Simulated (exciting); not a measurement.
The Sn L₃ edge of atom 1 in SnS, space group Fm-3m, with 6 S at 2.90 Å (octahedral, site symmetry m-3m), was computed at 2 levels: exchange and screened direct term (singlet BSE) and independent particles. Common settings: exciting, all-electron LAPW+lo, LDA, 4×4×4 shifted k points, 19 conduction bands, |G+q| up to 3 bohr⁻¹ (2 in the exchange term), full RPA screening with nempty = 41, Lorentzian half width 1.38 eV.

Energy from the Kohn–Sham onset, core level to the lowest empty state found on the meshes used; all runs on one relative scale:

```
E (eV)  run 1  run 2
  -7.0   0.08   0.06
  -6.5   0.08   0.07
  -6.0   0.09   0.07
  -5.5   0.10   0.08
  -5.0   0.10   0.08
  -4.5   0.11   0.09
  -4.0   0.12   0.10
  -3.5   0.14   0.10
  -3.0   0.15   0.11
  -2.5   0.17   0.13
  -2.0   0.19   0.14
  -1.5   0.22   0.16
  -1.0   0.26   0.18
  -0.5   0.31   0.22
   0.0   0.37   0.26
   0.5   0.46   0.31
   1.0   0.57   0.37
   1.5   0.69   0.45
   2.0   0.84   0.54
   2.5   0.99   0.64
   3.0   1.10   0.72
   3.5   1.16   0.77
   4.0   1.23   0.82
   4.5   1.36   0.89
   5.0   1.51   1.00
   5.5   1.67   1.12
   6.0   1.80   1.25
   6.5   1.90   1.36
   7.0   2.02   1.47
   7.5   2.17   1.57
   8.0   2.34   1.70
   8.5   2.51   1.82
   9.0   2.63   1.94
   9.5   2.69   2.04
  10.0   2.71   2.13
  10.5   2.69   2.20
  11.0   2.66   2.26
  11.5   2.66   2.32
  12.0   2.71   2.39
  12.5   2.81   2.51
  13.0   2.91   2.66
  13.5   2.93   2.80
  14.0   2.84   2.85
  14.5   2.69   2.81
  15.0   2.56   2.72
  15.5   2.49   2.65
  16.0   2.50   2.64
  16.5   2.58   2.72
  17.0   2.67   2.86
  17.5   2.73   3.02
  18.0   2.73   3.15
  18.5   2.66   3.21
```

**Question.** Which run is which, and why?

Run 1: exchange and screened direct term (singlet BSE); highest local maximum in the window at 13.3 eV. Run 2: independent particles; highest local maximum in the window at 14.0 eV. The attractive direct term pulls weight down: the curves pass 0.44 at 0.4 and 1.5 eV in the order of the runs. Fine structure above the first lines is partly noise of the 64-point mesh.

Wall times in the study that this comes from, which may hold more runs than are used here (exciting, LDA, LAPW, SnS, 2 atoms, k-mesh 4×4×4), on shared hosts:

| run | empty bands | hardware | runs | wall time |
| --- | --- | --- | --- | --- |
| SCF | – | 2 MPI ranks of Intel Xeon at 2.50GHz (Skylake/Cascade Lake) | 2 | 26 to 28 s each |
| core-level BSE | 19 | 2 MPI ranks of Intel Xeon at 2.50GHz (Skylake/Cascade Lake) | 1 | 34 min |
| independent-particle core spectrum, from stored matrix elements | 19 | 2 threads of Intel Xeon at 2.50GHz (Skylake/Cascade Lake) | 1 | 3 s |

Each time is that of one step. Some steps read the files of earlier runs, which need not all be listed here.

[Banner, clock and machine lines of the logs are left out without a mark of their own.]

[Logs are printed without paths, hosts, clocks, repeated set-up lines and the standing remarks that a program may print on its own settings, such as how far it seeks lower states.]

[Hosts, paths, dates, database ids (printed as entryN), source tags and the programs' standing remarks are cut or masked in the printed files.]
